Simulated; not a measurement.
Planning a run of the program on TiS3 (P2_1/m). The input:

```yaml
crystal:
  lattice:
    - [4.9476, 0.0, 0.0]
    - [0.0, 3.3787, 0.0]
    - [-1.159538379, 0.0, 8.6707107643]
  atoms:
    - { symbol: Ti, position: [0.2852299356, 0.25, 0.1516357498] }
    - { symbol: Ti, position: [0.7147700644, 0.75, 0.8483642502] }
    - { symbol: S, position: [0.468430144, 0.25, 0.6801670233] }
    - { symbol: S, position: [0.531569856, 0.75, 0.3198329767] }
    - { symbol: S, position: [0.7620382853, 0.25, 0.0510614882] }
    - { symbol: S, position: [0.2379617147, 0.75, 0.9489385118] }
    - { symbol: S, position: [0.8812098742, 0.25, 0.6794842899] }
    - { symbol: S, position: [0.1187901258, 0.75, 0.3205157101] }
kpoints:
  mp_grid: { grid: [2, 4, 2] }
  band_path:
    path:
      - [0.0, 0.0, 0.0]
      - [0.0, 0.5, 0.0]
      - [0.0, 0.5, 0.5]
      - [0.0, 0.0, 0.5]
      - [-0.5, 0.0, 0.5]
      - [-0.5, 0.5, 0.5]
      - [-0.5, 0.5, 0.0]
      - [-0.5, 0.0, 0.0]
    npoints: 1
hamiltonian:
  xc: hse06
scf:
  occupations: { method: fixed }
  n_extra_bands: 6
output:
  eigenvalues: true
```

The database entry behind the starting cell differs from later determinations by our own check (axes up to 0.6 % short), so it need not match the best structure at ambient conditions.

```sh
dft run input.yaml --threads 3 --pin off --max-ram 92160MiB --backend cuda --events-out ev --progress --plain --runs-dir out --devices 1 --max-vram 13GiB
```

**Question.** Estimate wall time and host memory on 1 × NVIDIA H100 80GB HBM3 (shared by 6 runs) with 3 threads of AMD EPYC 7R13 (Zen 3), shared host.

It took 22 s; on shared hardware allow 11 s to 44 s. Peak host memory was 1.3 GiB. The sizes that set the cost: 2841 plane waves a state, 12 irreducible k points and 23 SCF cycles.

Exact exchange couples every pair of k points and filled bands, so it costs far more than a semilocal run.

[Paths, hosts, dates, memory and timing lines, banners, echoed tables and standing remarks are left out of the program output.]

[Logs are printed without paths, hosts, clocks, repeated set-up lines and the standing remarks that a program may print on its own settings, such as how far it seeks lower states.]

[Runs of the session that timed out or met a known fault of the program may be left out.]

[Cells called generated may have been cut or substituted from an entry of the Crystallography Open Database or the Materials Project.]

[Hosts, paths, dates, database ids (printed as entryN), source tags and the programs' standing remarks are cut or masked in the printed files.]
